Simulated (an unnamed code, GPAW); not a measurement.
## ScF (model structure): plasmons and their dispersion

What would EELS show for ScF (model structure) at finite q? The cell was made here by substitution or stacking, whether or not such a phase is known. The cell is first relaxed with the unnamed code.

Program: GPAW 26.7.0. Level of theory: DFT, PBE, plane-wave PAW (GPAW data sets), scalar-relativistic, RPA, finite momentum transfer. Results are calculated unless marked as measured.

## 1. Set-up

The cell holds 4 atoms: 2 Sc and 2 F. Cell: a = 2.956 Å, b = 2.956 Å, c = 33.675 Å, α = 90.0°, β = 90.0°, γ = 60.0°. All Cl replaced by F in a single layer of ScCl. Vacuum lies along c. The height across the vacuum is the one that the program set for its solve, not the one typed.

## 2. Relaxation

The structure was built or cut out here, so it is relaxed before any spectrum is computed.

This step: DFT, PBE, plane-wave PAW, default files, scalar-relativistic, relaxation (unnamed code).

input.yaml

```yaml
crystal:
  lattice:
    - [2.9558805145, -2.9e-09, 0.0]
    - [1.4779402597, 2.5598676147, 0.0]
    - [0.0, 0.0, 21.801412]
  atoms:
    - { symbol: Sc, position: [0.6666666667, 0.6666666667, 0.45095699] }
    - { symbol: Sc, position: [0.3333333333, 0.3333333333, 0.54904301] }
    - { symbol: F, position: [0.0, 0.0, 0.38675966] }
    - { symbol: F, position: [0.0, 0.0, 0.61324034] }
  periodic: [true, true, false]
kpoints:
  mp_grid: { grid: [9, 9, 1] }
scf:
  occupations: { method: fermi_dirac, width: 0.05 }
hamiltonian:
  xc: pbe
output:
  forces: true
  stress: true
relax:
  f_tol: 0.02
  max_steps: 50
  cell: {}
```

Launch:

```bash
$ dft run input.yaml --threads 1 --pin off --max-ram 4096MiB --backend cpu --events-out ev --progress --plain --runs-dir out
```

Numbers of over 12 decimals in the logs are rounded to 6 here.

Output:

```text
[...]
cell:  # Å, volume = 318.4293 Å³
    - [3.304350, -3.2022061016194875e-9, 0]
    - [1.652175, 2.861651, 0]
    - [0, 0, 33.675197]
  atoms:
    - { symbol: Sc, position: [0.666667, 0.666667, 0.285849] }
    - { symbol: Sc, position: [0.333333, 0.333333, 0.361554] }
    - { symbol: F, position: [2.571351119604147e-18, -2.5713511181654734e-18, 0.253439] }
    - { symbol: F, position: [-2.5713511196041496e-18, 2.571351118165474e-18, 0.393964] }
[key lines of the parts left out:]
SCF converged after 6 iterations
Free energy (F): -5892.645548 eV
Fermi energy:    -3.371984 eV
P = ½ c Tr σ = 0.0077 N/m
```

It took 69 s on 1 thread of Arm Neoverse V1, shared host; peak memory 0.5 GiB.

With the open boundary the program solves in a cell lengthened to 33.7 Å along the normal; volumes below are of that cell.

The steps of the relaxation:

```
step  energy less that of the first step (eV)  largest force component (eV/Å)  volume (Å³)
   1                                   0.0000                          4.2557       254.81
   2                                  -1.0960                          0.2230       267.32
   3                                  -1.3705                          0.2612       285.30
   4                                  -1.4746                          0.1453       306.24
   5                                  -1.4767                          0.0565       305.95
   6                                  -1.4770                          0.0108       306.01
  7*                                  -1.5928                          0.0069       306.01
   8                                  -1.6116                          0.0113       314.80
   9                                  -1.6110                          0.0067       318.40
  10                                  -1.6113                          0.0010       318.07
 11*                                  -1.6191                          0.0006       318.07
  12                                  -1.6189                          0.0002       318.43
 13*                                  -1.6191                          0.0001       318.43
```

Relaxation steps marked * repeat the geometry before them on a plane-wave basis chosen anew for their cell, so energy and pressure can jump there.

The run keeps the 12 symmetry operations that it works with, so distortions that break them were not tested.

```
cell as run  before  after   change
      a (Å)   2.956  3.304  +11.8 %
      b (Å)   2.956  3.304  +11.8 %
```

The atoms that moved most (Å, along periodic axes as changes of fractional coordinates times the final cell, across vacuum about the mean position):

```
atom     dx     dy      dz  length
 Sc1  0.000  0.000  -0.205   0.205
 Sc2  0.000  0.000   0.205   0.205
  F3  0.000  0.000   0.103   0.103
  F4  0.000  0.000  -0.103   0.103
```

The relaxed structure:

```xyz
4
Lattice="3.3044 0.0000 0.0000 1.6522 2.8617 0.0000 0.0000 0.0000 33.6752" Properties=species:S:1:pos:R:3
Sc    3.3044    1.9078    9.6260
Sc    1.6522    0.9539   12.1754
F     0.0000    0.0000    8.5346
F     0.0000    0.0000   13.2668
```

The relaxation ends with a largest force component of 1.4e-4 eV/Å.

## 3. Ground state

The self-consistent density comes first; it also tells whether there is a gap, which decides the occupations and the need for a Drude term.

This step: DFT, PBE, plane-wave PAW (GPAW data sets), scalar-relativistic, ground state (GPAW 26.7.0).

The cell differs from the one that the last finished run ended in (c 33.675 → 21.801 Å).

gs.py

```python
from ase import Atoms
from ase.dft.bandgap import bandgap
from gpaw import GPAW, PW, FermiDirac

atoms = Atoms(['Sc', 'Sc', 'F', 'F'],
              cell=[[3.304350399997, -0.000000003217, 0.000000000000],
                    [1.652175202784, 2.861651387794, 0.000000000000],
                    [0.000000000000, 0.000000000000, 21.801412000000]],
              scaled_positions=[[0.666666666667, 0.666666666667, 0.441531700400],
                                [0.333333333333, 0.333333333333, 0.558468299600],
                                [0.000000000000, 1.000000000000, 0.391469917700],
                                [1.000000000000, 0.000000000000, 0.608530082300]],
              pbc=[True, True, False])
atoms.calc = GPAW(mode=PW(400), xc='PBE', kpts={'size': (8, 8, 1), 'gamma': True},
                  occupations=FermiDirac(0.05), maxiter=150, txt='gs.txt')
print('energy (eV)', atoms.get_potential_energy())
print('Fermi level (eV)', atoms.calc.get_fermi_level())
print('valence electrons', atoms.calc.get_number_of_electrons())
print('gap (eV)', bandgap(atoms.calc, output=None)[0])
print('direct gap (eV)', bandgap(atoms.calc, direct=True, output=None)[0])
atoms.calc.write('gs.gpw')
```

Launch:

```bash
$ OMP_NUM_THREADS=1 python gs.py
```

Output:

```text
__  _  _
 | _ |_)|_||  |
 |__||  | ||/\| - 26.7.0

Versions:
  Python: 3.12.14
  ASE:    3.29.0
  Numpy:  2.5.5
  Scipy:  1.18.1
  Libxc:  7.0.0

Input parameters:
  mode=PW(ecut=400.0),
  kpts=MonkhorstPack(size=(8, 8, 1), gamma=True),
  maxiter=150,
  occupations=Occupations(name='fermi-dirac', width=0.05, fixmagmom=False),
  xc=XC(name='PBE')

Diagonalizing LCAO Hamiltonian
Converting LCAO to pw mode

           F
[...]
|          0 |       -50.368 |     2.000 |
|        ... |               |           |
|         10 |        -7.969 |     2.000 |
|         11 |        -7.872 |     2.000 |
[...]
|         24 |         2.044 |     0.000 |
|         25 |         2.044 |     0.000 |

No gap
No difference between direct/indirect transitions
vacuum-level: 2.953  # V

--- standard output ---
energy (eV) -20.539068
Fermi level (eV) -0.424942
valence electrons 36.0
gap (eV) 0.0
direct gap (eV) 0.0
[key lines of the parts left out:]
Converged in 12 steps
Free energy:     -20.566369
dipole moment: (-19.880409, 0.000001, 0.000007)  # |e|*Ang
```

Read-outs, printed or worked out from the files:

* energy: -20.54 eV
* Fermi energy: -0.4249 eV
* electrons: 36

There are states at the Fermi level within the smearing, so the occupations stay smeared.

## 4. Bands for the response

The response needs many more empty bands than the density does.

This step: DFT, PBE, plane-wave PAW (GPAW data sets), scalar-relativistic, bands at fixed density (GPAW 26.7.0).

nscf.py

```python
from ase.dft.bandgap import bandgap
from gpaw import GPAW, FermiDirac

calc = GPAW('gs.gpw').fixed_density(kpts={'size': (30, 30, 1), 'gamma': True}, nbands=64, convergence={'bands': 58},
                                    occupations=FermiDirac(0.05), txt='nscf.txt')
print('gap (eV)', bandgap(calc, output=None)[0])
print('direct gap (eV)', bandgap(calc, direct=True, output=None)[0])
print('top band over the Fermi level (eV)', min(calc.get_eigenvalues(kpt=k)[57] for k in range(len(calc.get_ibz_k_points()))) - calc.get_fermi_level())
calc.write('full.gpw', mode='all')
```

Launch:

```bash
$ OMP_NUM_THREADS=1 python nscf.py
```

Output:

```text
Diagonalizing LCAO Hamiltonian
Converting LCAO to pw mode
convergence criteria:
- Maximum integral of absolute [eigenst]ate change: 4e-08 eV^2 / valence electron
maximum number of iterations: 150

SCF iterations
|iter     |      energy | eigst |  dens |
|iter:   1||             | +3.14 |       |
|iter:   2||             | +2.47 |       |
|iter:   3||             | +1.78 |       |
[...]
|iter:  16||             | -6.50 |       |
|iter:  17||             | -7.04 |       |
|iter:  18||             | -7.53c|       |
SCF steps: 18
  __  _  _
 | _ |_)|_||  |
 |__||  | ||/\| - 26.7.0

Versions:
  Python: 3.12.14
  ASE:    3.29.0
  Numpy:  2.5.5
  Scipy:  1.18.1
  Libxc:  7.0.0

Input parameters:
  mode=PW(ecut=400.0),
  convergence={'bands': 58},
  gpts=array([ 16,  16, 105]),
  kpts=MonkhorstPack(size=(30, 30, 1), gamma=True),
  maxiter=150,
  nbands=64,
  occupations=Occupations(name='fermi-dirac', width=0.05, fixmagmom=False),
  parallel={},
  xc=XC(name='PBE')

--- standard output ---
gap (eV) 0.0
direct gap (eV) 0.0
top band over the Fermi level (eV) 16.578489
```

## 5. Loss at finite momentum

At finite momentum transfer the loss function −Im 1/ε shows plasmons and single-particle transitions.

This step: DFT, PBE, plane-wave PAW (GPAW data sets), scalar-relativistic, RPA, finite momentum transfer (GPAW 26.7.0).

eels.py

```python
import numpy as np
from gpaw.response.df import DielectricFunction

df = DielectricFunction('full.gpw', frequencies={'type': 'nonlinear', 'domega0': 0.03, 'omega2': 8},
                        ecut=80,
                        eta=0.1,
                        nbands=58,
                        truncation='2D',
                        txt='df.txt')
for i, q_c in enumerate([[0.0000000000, 0.0666666667, 0.0000000000], [0.0000000000, 0.1000000000, 0.0000000000], [0.0000000000, 0.2000000000, 0.0000000000], [0.0000000000, 0.3333333333, 0.0000000000], [0.0000000000, 0.5000000000, 0.0000000000]]):
    df.get_eels_spectrum(xc='RPA', q_c=np.array(q_c), filename=f'eels_{i}.csv')
```

Launch:

```bash
$ OMP_NUM_THREADS=1 python eels.py
```

Output:

```text
Using integrator: PointIntegrator
NonLinearFrequencyDescriptor(from 0.000 to 70.925 eV, 507 points)
Nonperiodic BCs:  [False False  True]
Using integrator: PointIntegrator
NonLinearFrequencyDescriptor(from 0.000 to 70.925 eV, 507 points)
Nonperiodic BCs:  [False False  True]
Using integrator: PointIntegrator

Calculating chi0 body with:
    Ground state adapter containing:
    Number of spins: 1
    Number of kpoints: 900
    Number of irreducible kpoints: 91
    Number of completely occupied states: 16
    Number of partially occupied states: 19

    Linear response parametrization:
    q_c: [0.0, 0.0666666667, 0.0]
    Number of frequency points: 507
    Planewave cutoff: 80.0
    Number of bands: 58
    Number of planewaves: 357
    Broadening (eta): 0.1

Integrating chi0 body.

Symmetries of q_c:
    Direct symmetries (Uq -> q): 2
    Indirect symmetries (TUq -> q): 0
In total 2 allowed symmetries.

465 groups of equivalent kpoints. 48.333333% reduction.

Integral kind: spectral function
```

Numbers from this step:

| Quantity | Value |
| --- | --- |
| centre of weight of the strongest loss peak in the window | 11.32 eV |

The loss function −Im 1/ε(q,E) has structure finer than the step of the table below, so its rows give means over 1 eV, whole bins alone (the curve runs from 0 to 16.5 eV). Peaks (eV: height): q = 0.15 Å⁻¹ 0.9: 0.927, 3.6: 0.495, 6.2: 0.644, 11.3: 1.06; q = 0.22 Å⁻¹ 0.9: 0.518, 6.2: 0.515, 11.8: 0.911; q = 0.44 Å⁻¹ 1.1: 0.136, 6.2: 0.297, 12.2: 0.572; q = 0.73 Å⁻¹ 5.9: 0.215, 13.0: 0.390; q = 1.10 Å⁻¹ 6.0: 0.149, 13.6: 0.246.

The momentum lies along (0.00, 1.00, 0.00); shown as far as the bands summed reach, 17 eV; for a sheet the height is as the program scales it. The loss function −Im 1/ε(q,E) by energy loss; means over each step:

```
energy loss (eV)  q = 0.15 Å⁻¹  q = 0.22 Å⁻¹  q = 0.44 Å⁻¹  q = 0.73 Å⁻¹  q = 1.10 Å⁻¹
               1         0.287         0.171        0.0673        0.0277        0.0152
               2         0.145        0.0922        0.0441        0.0302        0.0213
               3         0.260         0.166        0.0828        0.0447        0.0286
               4         0.347         0.227         0.105        0.0612        0.0350
               5         0.418         0.285         0.158        0.0952        0.0556
               6         0.592         0.447         0.248         0.174         0.120
               7         0.310         0.258         0.165        0.0995        0.0680
               8         0.327         0.254         0.144        0.0912        0.0676
               9         0.362         0.266         0.141        0.0852        0.0601
              10         0.489         0.351         0.187         0.118        0.0842
              11         0.830         0.627         0.317         0.194         0.130
              12         0.723         0.773         0.531         0.323         0.208
              13         0.368         0.443         0.491         0.360         0.234
              14         0.230         0.263         0.316         0.268         0.201
              15         0.232         0.250         0.276         0.239         0.167
              16         0.215         0.234         0.280         0.284         0.204
```

## 6. Results

- centre of weight of the strongest loss peak in the window (loss at finite momentum, q = 0.15 per Å): 11.3 eV

At q = 0.15 Å⁻¹ the loss function has distinct maxima near 0.9 eV, 3.6 eV, 6.2 eV and 11.2 eV. Loss at finite momentum: the centre of weight of the main loss peak, taken over the points above half height, moves from 11.3 eV at q = 0.15 Å⁻¹ to 12.4 eV at 0.44 Å⁻¹. Heights and fine structure depend on the k-mesh and the broadening typed. The window ends at 17 eV, and stronger loss can lie above it. 

[Machine, clock and banner lines and Python warnings are left out of the logs.]

[Logs are printed without paths, hosts, clocks, repeated set-up lines and the standing remarks that a program may print on its own settings, such as how far it seeks lower states.]

[Hosts, paths, dates, database ids (printed as entryN), source tags and the programs' standing remarks are cut or masked in the printed files.]
